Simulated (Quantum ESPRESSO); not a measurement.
# BP (F-43m): functionals and potentials for phonons, part 2 of 4

Aim: how far do the phonons of BP (F-43m) hang on the functional and the potentials?

Quantum ESPRESSO 7.5; DFT LDA, scalar-relativistic, plane waves, PseudoDojo norm-conserving pseudopotentials.

So far. Step 2 (A probe with smearing): A gap of 1.3 eV opens on this mesh, so the crystal is taken as an insulator; the start stands at -5.5 GPa. Step 4 (Ground state): The cell stands at -0.046 GPa, close enough for phonons.

### Step 5. Linear response at Γ

At q = 0 one unit cell holds all displacements; symmetry groups them into irreducible representations that are solved one by one. The response to a field gives ε∞ and the Born charges, which polar modes need.

ph.in

```
phonons
 &inputph
    prefix='x',
    outdir='./tmp',
    fildyn='g.dyn',
    tr2_ph=1.0d-18,
    epsil=.true.,
 /
0.000000000000 0.000000000000 0.000000000000
```

Launch:

```bash
$ OMP_NUM_THREADS=1 mpirun -n 4 ph.x -nk 4 -in ph.in > ph.out
```

What it wrote:

```text
[banners, grids, parts of the stress and lines that vanish by symmetry left out]
[banner, memory and clock lines left out]
Program PHONON v.7.5

     ./tmp/x.save/

     IMPORTANT: XC functional enforced from input :
     Exchange-correlation= PW
                           (   1   4   0   0   0   0   0)
     Any further DFT definition will be discarded
     Please, verify this is what you really want

     G-vector sticks info

     Reading collected, re-writing distributed wavefunctions in ./tmp/

     Number and degeneracy of irreps per q-point
       N         xq(1)         xq(2)         xq(3)   N irreps
       1   0.000000000   0.000000000   0.000000000       2
        3   3

     Calculation of q =    0.0000000   0.0000000   0.0000000

     phonons

     bravais-lattice index     =            0
     lattice parameter (alat)  =       5.9958  a.u.
     unit-cell volume          =     152.4164 (a.u.)^3
     number of atoms/cell      =            2
     number of atomic types    =            2
     kinetic-energy cut-off    =      76.0000  Ry
     charge density cut-off    =     304.0000  Ry
     convergence threshold     =      1.0E-18
     beta                      =       0.7000
     number of iterations used =            4
     Exchange-correlation= PW
                           (   1   4   0   0   0   0   0)

     celldm(1)=    5.99582  celldm(2)=    0.00000  celldm(3)=    0.00000
     celldm(4)=    0.00000  celldm(5)=    0.00000  celldm(6)=    0.00000

     crystal axes: (cart. coord. in units of alat)
               a(1) = ( -0.7071  0.0000  0.7071 )
               a(2) = (  0.0000  0.7071  0.7071 )
               a(3) = ( -0.7071  0.7071  0.0000 )

     reciprocal axes: (cart. coord. in units 2 pi/alat)
               b(1) = ( -0.7071 -0.7071  0.7071 )
               b(2) = (  0.7071  0.7071  0.7071 )
               b(3) = ( -0.7071  0.7071 -0.7071 )

     Atoms inside the unit cell:

     Cartesian axes

     site n.  atom      mass           positions (alat units)
        1  B      10.8100   tau(    1) = (    0.00000    0.00000    0.00000  )
        2  P      30.9738   tau(    2) = (   -0.35355    0.35355    0.35355  )

     Computing dynamical matrix for
                    q = (   0.0000000   0.0000000   0.0000000 )

     25 Sym.Ops. (with q -> -q+G )

     G cutoff =  276.8291  (  13635 G-vectors)     FFT grid: ( 36, 36, 36)
     number of k points=    72
                       cart. coord. in units 2pi/alat
        k(    1) = (   0.0000000   0.0000000   0.0000000), wk =   0.0011574
        k(    2) = (  -0.0589256   0.0589256  -0.0589256), wk =   0.0092593
        k(    3) = (  -0.1178511   0.1178511  -0.1178511), wk =   0.0092593
        [... further k-points left out ...]

     PseudoPot. # 1 for B  read from file:
     ./pseudo/B.upf
     Pseudo is Norm-conserving + core correction, Zval =  3.0
     Using radial grid of 1498 points,  4 beta functions with:
                l(1) =   0
                l(2) =   0
                l(3) =   1
                l(4) =   1

     PseudoPot. # 2 for P  read from file:
     ./pseudo/P.upf
     Pseudo is Norm-conserving + core correction, Zval =  5.0
     Using radial grid of 1298 points,  6 beta functions with:
                l(1) =   0
                l(2) =   0
                l(3) =   1
                l(4) =   1
                l(5) =   2
                l(6) =   2

     Mode symmetry, T_d (-43m)  point group:

     Electric field:
     Dielectric constant
     Born effective charges as d Force / d E

     Atomic displacements:
     There are    2 irreducible representations

     Representation     1      3 modes -  To be done

     Representation     2      3 modes -  To be done

     Alpha used in Ewald sum =   2.8000

     Electric Fields Calculation

      iter #   1   av.it.:   6.8
      thresh= 1.000E-02 alpha_mix =  0.700 |ddv_scf|^2 =  1.155E-07

      iter #   2   av.it.:  11.7
      thresh= 3.399E-05 alpha_mix =  0.700 |ddv_scf|^2 =  2.127E-09

      iter #   3   av.it.:  11.8
      thresh= 4.612E-06 alpha_mix =  0.700 |ddv_scf|^2 =  4.839E-11

      iter #   4   av.it.:  12.0
      thresh= 6.956E-07 alpha_mix =  0.700 |ddv_scf|^2 =  2.366E-13

      iter #   5   av.it.:  11.4
      thresh= 4.864E-08 alpha_mix =  0.700 |ddv_scf|^2 =  1.157E-14

      iter #   6   av.it.:  11.4
      thresh= 1.075E-08 alpha_mix =  0.700 |ddv_scf|^2 =  4.652E-17

      iter #   7   av.it.:  11.6
      thresh= 6.820E-10 alpha_mix =  0.700 |ddv_scf|^2 =  1.034E-18

      iter #   8   av.it.:  11.7
      thresh= 1.017E-10 alpha_mix =  0.700 |ddv_scf|^2 =  2.953E-21

     End of electric fields calculation

          Dielectric constant in cartesian axis

          (       9.159409104       0.000000000       0.000000000 )
          (       0.000000000       9.159409104      -0.000000000 )
          (       0.000000000      -0.000000000       9.159409104 )

          Effective charges (d Force / dE) in cartesian axis without acoustic sum rule applied (asr)

           atom    1  B     Mean Z*:       -0.64511
      Ex  (       -0.64511       -0.00000       -0.00000 )
      Ey  (       -0.00000       -0.64511       -0.00000 )
      Ez  (        0.00000       -0.00000       -0.64511 )
           atom    2  P     Mean Z*:        0.64147
      Ex  (        0.64147        0.00000        0.00000 )
      Ey  (        0.00000        0.64147        0.00000 )
      Ez  (       -0.00000        0.00000        0.64147 )

          Effective charges Sum: Mean:       -0.00364
             -0.00364        0.00000       -0.00000
              0.00000       -0.00364       -0.00000
              0.00000       -0.00000       -0.00364

          Effective charges (d Force / dE) in cartesian axis with asr applied:
           atom    1  B     Mean Z*:       -0.64329
      E*x (       -0.64329       -0.00000       -0.00000 )
      E*y (       -0.00000       -0.64329       -0.00000 )
      E*z (        0.00000       -0.00000       -0.64329 )
           atom    2  P     Mean Z*:        0.64329
      E*x (        0.64329        0.00000        0.00000 )
      E*y (        0.00000        0.64329        0.00000 )
      E*z (       -0.00000        0.00000        0.64329 )

     Representation #   1 modes #   1   2   3

     Self-consistent Calculation

      iter #   1   av.it.:   6.7
      thresh= 1.000E-02 alpha_mix =  0.700 |ddv_scf|^2 =  4.138E-08

      iter #   2   av.it.:  11.8
      thresh= 2.034E-05 alpha_mix =  0.700 |ddv_scf|^2 =  9.425E-10

      iter #   3   av.it.:  11.7
      thresh= 3.070E-06 alpha_mix =  0.700 |ddv_scf|^2 =  6.043E-11

      iter #   4   av.it.:  11.5
      thresh= 7.774E-07 alpha_mix =  0.700 |ddv_scf|^2 =  1.532E-13

      iter #   5   av.it.:  11.6
      thresh= 3.914E-08 alpha_mix =  0.700 |ddv_scf|^2 =  5.700E-15

      iter #   6   av.it.:  12.0
      thresh= 7.550E-09 alpha_mix =  0.700 |ddv_scf|^2 =  1.403E-17

      iter #   7   av.it.:  11.9
      thresh= 3.746E-10 alpha_mix =  0.700 |ddv_scf|^2 =  5.876E-19

     End of self-consistent calculation

     Convergence has been achieved

     Representation #   2 modes #   4   5   6

     Self-consistent Calculation

      iter #   1   av.it.:   7.0
      thresh= 1.000E-02 alpha_mix =  0.700 |ddv_scf|^2 =  4.173E-08

      iter #   2   av.it.:  12.1
      thresh= 2.043E-05 alpha_mix =  0.700 |ddv_scf|^2 =  1.651E-10

      iter #   3   av.it.:  12.1
      thresh= 1.285E-06 alpha_mix =  0.700 |ddv_scf|^2 =  1.002E-11

      iter #   4   av.it.:  12.1
      thresh= 3.166E-07 alpha_mix =  0.700 |ddv_scf|^2 =  6.765E-14

      iter #   5   av.it.:  12.1
      thresh= 2.601E-08 alpha_mix =  0.700 |ddv_scf|^2 =  1.671E-15

      iter #   6   av.it.:  12.2
      thresh= 4.088E-09 alpha_mix =  0.700 |ddv_scf|^2 =  7.050E-18

      iter #   7   av.it.:  11.9
      thresh= 2.655E-10 alpha_mix =  0.700 |ddv_scf|^2 =  2.750E-19

     End of self-consistent calculation

     Convergence has been achieved

     Number of q in the star =    1
     List of q in the star:
          1   0.000000000   0.000000000   0.000000000

          Dielectric constant in cartesian axis

          (       9.159409104       0.000000000       0.000000000 )
          (       0.000000000       9.159409104      -0.000000000 )
          (       0.000000000      -0.000000000       9.159409104 )

          Effective charges (d Force / dE) in cartesian axis without acoustic sum rule applied (asr)

           atom    1  B     Mean Z*:       -0.64511
      Ex  (       -0.64511       -0.00000       -0.00000 )
      Ey  (       -0.00000       -0.64511       -0.00000 )
      Ez  (        0.00000       -0.00000       -0.64511 )
           atom    2  P     Mean Z*:        0.64147
      Ex  (        0.64147        0.00000        0.00000 )
      Ey  (        0.00000        0.64147        0.00000 )
      Ez  (       -0.00000        0.00000        0.64147 )

          Effective charges Sum: Mean:       -0.00364
             -0.00364        0.00000       -0.00000
              0.00000       -0.00364       -0.00000
              0.00000       -0.00000       -0.00364

          Effective charges (d Force / dE) in cartesian axis with asr applied:
           atom    1  B     Mean Z*:       -0.64329
      E*x (       -0.64329       -0.00000       -0.00000 )
      E*y (       -0.00000       -0.64329       -0.00000 )
      E*z (        0.00000       -0.00000       -0.64329 )
           atom    2  P     Mean Z*:        0.64329
      E*x (        0.64329        0.00000        0.00000 )
      E*y (        0.00000        0.64329        0.00000 )
      E*z (       -0.00000        0.00000        0.64329 )

     Diagonalizing the dynamical matrix

     q = (    0.000000000   0.000000000   0.000000000 )

 **************************************************************************
     freq (    1) =      -0.017120 [THz] =      -0.571060 [cm-1]
     freq (    2) =      -0.017120 [THz] =      -0.571060 [cm-1]
     freq (    3) =      -0.017120 [THz] =      -0.571060 [cm-1]
     freq (    4) =      24.618968 [THz] =     821.200364 [cm-1]
     freq (    5) =      24.618968 [THz] =     821.200364 [cm-1]
     freq (    6) =      24.618968 [THz] =     821.200364 [cm-1]
 **************************************************************************

     Mode symmetry, T_d (-43m)  point group:

     freq (   1-   3) =         -0.6  [cm-1]   --> T_2  G_15 P_4   I+R
     freq (   4-   6) =        821.2  [cm-1]   --> T_2  G_15 P_4   I+R
```

Run time: 65 s. Hardware: 4 MPI ranks of Arm Neoverse V1, shared host; 4.3 min of CPU time.

Read from the output:

```yaml
miss_of_the_charge_sum_rule: 0.003640 e
largest_acoustic_frequency_at_the_zone_centre_before_the_sum_rule: -0.57 cm⁻¹
highest_optical_zone_centre_mode_no_lo_to_term: 821.2 cm⁻¹
lowest_optical_zone_centre_mode: 821.2 cm⁻¹
mean_high_frequency_dielectric_constant: 9.159
largest_born_charge_in_size_third_of_the_trace: 0.6451 e
```

Born charge (rows field, columns displacement), before the sum rule (e), principal values of the symmetric part by kind of site:

| atom | atoms with these values | low | middle | high | mean |
| --- | --- | --- | --- | --- | --- |
| B1 | 1 | -0.6451 | -0.6451 | -0.6451 | -0.6451 |
| P2 | 1 | 0.6415 | 0.6415 | 0.6415 | 0.6415 |

In full for B1:

```
-0.6451  0.0000  0.0000
 0.0000 -0.6451  0.0000
 0.0000  0.0000 -0.6451
```

High-frequency dielectric tensor:

```
9.16 0.00 0.00
0.00 9.16 0.00
0.00 0.00 9.16
```

The acoustic modes at Γ come out as far as 0.6 cm⁻¹ from zero, where they should vanish, a small numerical error; the Born charges miss their sum rule by 0.0036 e, which is good.

### Step 6. Zone-centre analysis

A rigid shift of the crystal must cost nothing, but grids and finite bases break this; the acoustic sum rule is imposed before the matrix is diagonalised again. With Born charges the intensities follow, and the static dielectric tensor.

dynmat.in

```
 &input
    fildyn='g.dyn',
    asr='simple',
    fileig='dynmat.eig',
    lperm=.true.,
 /
```

Launch:

```bash
$ dynmat.x -in dynmat.in > dynmat.out
```

What it wrote:

```text
[banner, memory and clock lines left out]
Program DYNMAT v.7.5

     Reading Dynamical Matrix from file g.dyn
     ...Force constants read
     ...epsilon and Z* read
     A direction for q was not specified:TO-LO splitting will be absent

     Polarizability (A^3 units)
     multiply by 0.268831 for Clausius-Mossotti correction
        14.665067    0.000000    0.000000
         0.000000   14.665067   -0.000000
         0.000000   -0.000000   14.665067

     IR activities are in (D/A)^2/amu units

# mode   [cm-1]    [THz]      IR
    1      0.00    0.0000    0.0000
    2      0.00    0.0000    0.0000
    3      0.00    0.0000    0.0000
    4    821.20   24.6190    1.1914
    5    821.20   24.6190    1.1914
    6    821.20   24.6190    1.1914

Electronic dielectric permittivity tensor (relative, adimensional)
         9.159409    0.000000    0.000000
         0.000000    9.159409   -0.000000
         0.000000   -0.000000    9.159409

 ... with zone-center polar mode contributions
         9.326244    0.000000    0.000000
         0.000000    9.326244    0.000000
         0.000000    0.000000    9.326244
```

It took 0.46 s on 1 thread.

This step gave:

```
mean static dielectric constant : 9.326
```

Unit eigenvectors of the mass-weighted matrix after the sum rule; no LO-TO term. The modes at Γ (shares of kinetic energy by element, %):

| mode | frequency (cm⁻¹) | symmetry | B % | P % |
| --- | --- | --- | --- | --- |
| 1 | 0.0 | acoustic | 26 | 74 |
| 2 | 0.0 | acoustic | 26 | 74 |
| 3 | 0.0 | acoustic | 26 | 74 |
| 4 | 821.2 | T2 | 74 | 26 |
| 5 | 821.2 | T2 | 74 | 26 |
| 6 | 821.2 | T2 | 74 | 26 |

Displacements in mode 4 (821.2 cm⁻¹), the largest set to 1:
```
B1   0.00  1.00  0.00
P2   0.00 -0.35  0.00
```

Degenerate modes summed, no LO-TO term. Lines of the infrared spectrum (strongest = 100):

```
position (cm⁻¹)  lines merged  label  IR intensity, relative
            821             3     T2                     100
```

Static dielectric tensor (ions relaxed, fixed cell):

```
9.33 0.00 0.00
0.00 9.33 0.00
0.00 0.00 9.33
```

The rule moves no optical mode by more than 0.1 cm⁻¹.

### Step 7. Modes along a direction of q (1 0 0)

A longitudinal polar mode sets up a macroscopic field that stiffens it; the term hangs on the direction from which q goes to zero.

dynmat.in

```
 &input
    fildyn='g.dyn',
    asr='simple',
    fileig='dynmat.eig',
    q(1)=1.0,
    q(2)=0.0,
    q(3)=0.0,
 /
```

Launch:

```bash
$ dynmat.x -in dynmat.in > dynmat.out
```

What it wrote:

```text
[banner, memory and clock lines left out]
Program DYNMAT v.7.5

     Reading Dynamical Matrix from file g.dyn
     ...Force constants read
     ...epsilon and Z* read

     Polarizability (A^3 units)
     multiply by 0.268831 for Clausius-Mossotti correction
        14.665067    0.000000    0.000000
         0.000000   14.665067   -0.000000
         0.000000   -0.000000   14.665067

     IR activities are in (D/A)^2/amu units

# mode   [cm-1]    [THz]      IR
    1      0.00    0.0000    0.0000
    2      0.00    0.0000    0.0000
    3      0.00    0.0000    0.0000
    4    821.20   24.6190    1.1914
    5    821.20   24.6190    1.1914
    6    828.65   24.8422    1.1914
```

The job ended after 0.45 s (1 thread).

This step gave:

- highest mode moved by the LO-TO term: 828.6 cm⁻¹

Zone-centre frequencies as printed; negative means imaginary. Modes:

```csv
mode,frequency (cm⁻¹)
1,0
2,0
3,0
4,821.2
5,821.2
6,828.6
```

The field moves one mode, from 821 to 829 cm⁻¹; the others stay.

### Step 8. Relaxation, PBE, PseudoDojo NC

Each level has its own equilibrium cell, and frequencies belong to that cell.

The potential files change with the level, under the same file names as before.

This step: DFT PBE, scalar-relativistic, plane waves, PseudoDojo norm-conserving pseudopotentials (Quantum ESPRESSO 7.5).

relax.in

```
 &control
    calculation='vc-relax',
    prefix='x',
    outdir='./tmp',
    pseudo_dir='./pseudo',
    tprnfor=.true.,
    tstress=.true.,
    forc_conv_thr=2.0d-05,
    etot_conv_thr=1.0d-07,
    nstep=40,
 /
 &system
    ibrav=0,
    nat=2,
    ntyp=2,
    ecutwfc=91,
    occupations='fixed',
    nbnd=6,
 /
 &electrons
    conv_thr=1.0d-11,
    mixing_beta=0.7,
    electron_maxstep=100,
 /
 &ions
 /
 &cell
    press_conv_thr=0.2,
 /
ATOMIC_SPECIES
 B      10.8100  B.upf
 P      30.9738  P.upf
CELL_PARAMETERS angstrom
    -2.243546484    0.000000000    2.243546484
     0.000000000    2.243546484    2.243546484
    -2.243546484    2.243546484    0.000000000
ATOMIC_POSITIONS crystal
 B      0.000000000   0.000000000   0.000000000
 P      0.250000000   0.250000000   0.250000000
K_POINTS automatic
 10 10 10 0 0 0
```

Launch:

```bash
$ OMP_NUM_THREADS=1 mpirun -n 4 pw.x -nk 4 -in relax.in > relax.out
```

What it wrote:

```text
[banners, grids, parts of the stress and lines that vanish by symmetry left out]
[banner, memory and clock lines left out]
Program PWSCF v.7.5

[...]
kinetic-energy cutoff     =      91.0000  Ry
     charge density cutoff     =     364.0000  Ry
     scf convergence threshold =      1.0E-11
[...]
energy convergence thresh.=      1.0E-07
     force convergence thresh. =      2.0E-05
     press convergence thresh. =      2.0E-01
     Exchange-correlation= PBE
                           (   1   4   3   4   0   0   0)
[...]
24 Sym. Ops. (no inversion) found
[...]
number of k points=    47
[...]
End of self-consistent calculation
[...]
highest occupied, lowest unoccupied level (ev):     9.7051   10.9118
!    total energy              =     -19.79236943 Ry
[...]
convergence has been achieved in  11 iterations
[...]
press convergence thresh. =      2.0E-01
     Exchange-correlation= PBE
                           (   1   4   3   4   0   0   0)
[...]
24 Sym. Ops. (no inversion) found
[...]
number of k points=    47
[...]
c_bands:  1 eigenvalues not converged
     c_bands:  1 eigenvalues not converged
     c_bands:  1 eigenvalues not converged
     c_bands:  1 eigenvalues not converged
     c_bands:  2 eigenvalues not converged
[...]
End of self-consistent calculation
[...]
highest occupied, lowest unoccupied level (ev):     9.1568   10.4165
!    total energy              =     -19.79379569 Ry
[...]
convergence has been achieved in  12 iterations
[...]
atom    1 type  1   force =    -0.00000000   -0.00000000    0.00000000
     atom    2 type  2   force =    -0.00000000    0.00000000   -0.00000000
     Total force =     0.000000     Total SCF correction =     0.000000
[...]
total   stress  (Ry/bohr**3)                   (kbar)     P=       -0.01
[...]
XML data file, charge density, pseudopotentials, collected wavefunctions
```

The job ended after 20 s (4 MPI ranks; 78 s of CPU time).

Relaxation path:

```
step  energy less that of the first step (eV)  largest force (eV/Å)  pressure (GPa)  volume (Å³)
   1                                   0.0000                0.0000            6.95        22.59
   2                                  -0.0191                0.0000            0.77        23.40
   3                                  -0.0194                0.0000            0.04        23.50
   4                                  -0.0194                0.0000            0.00        23.51
   5                                  -0.0194                0.0000            0.00        23.51
```

```
conventional cell, symmetrised  before  after  change
                         a (Å)   4.487  4.547  +1.3 %
                         b (Å)   4.487  4.547  +1.3 %
                         c (Å)   4.487  4.547  +1.3 %
              volume (Å³/atom)   11.29  11.75  +4.1 %
```

Final coordinates:

```xyz
2
Lattice="-2.2736 0.0000 2.2736 0.0000 2.2736 2.2736 -2.2736 2.2736 0.0000" Properties=species:S:1:pos:R:3 pbc="T T T"
B     0.0000    0.0000    0.0000
P    -1.1368    1.1368    1.1368
```

Read from the output:

| Item | Value |
| --- | --- |
| volume per atom | 11.75 Å³ |
| pressure | -0.001 GPa |
| gap on the k-mesh | 1.260 eV |

The volume changes by +4.1 % from the cell with which this run began.

(Part 2 of 4 ends here.)

[Host names and launcher messages were left out of these logs when they were recorded.]

[Logs are printed without paths, hosts, clocks, repeated set-up lines and the standing remarks that a program may print on its own settings, such as how far it seeks lower states.]

[Hosts, paths, dates, database ids (printed as entryN), source tags and the programs' standing remarks are cut or masked in the printed files.]
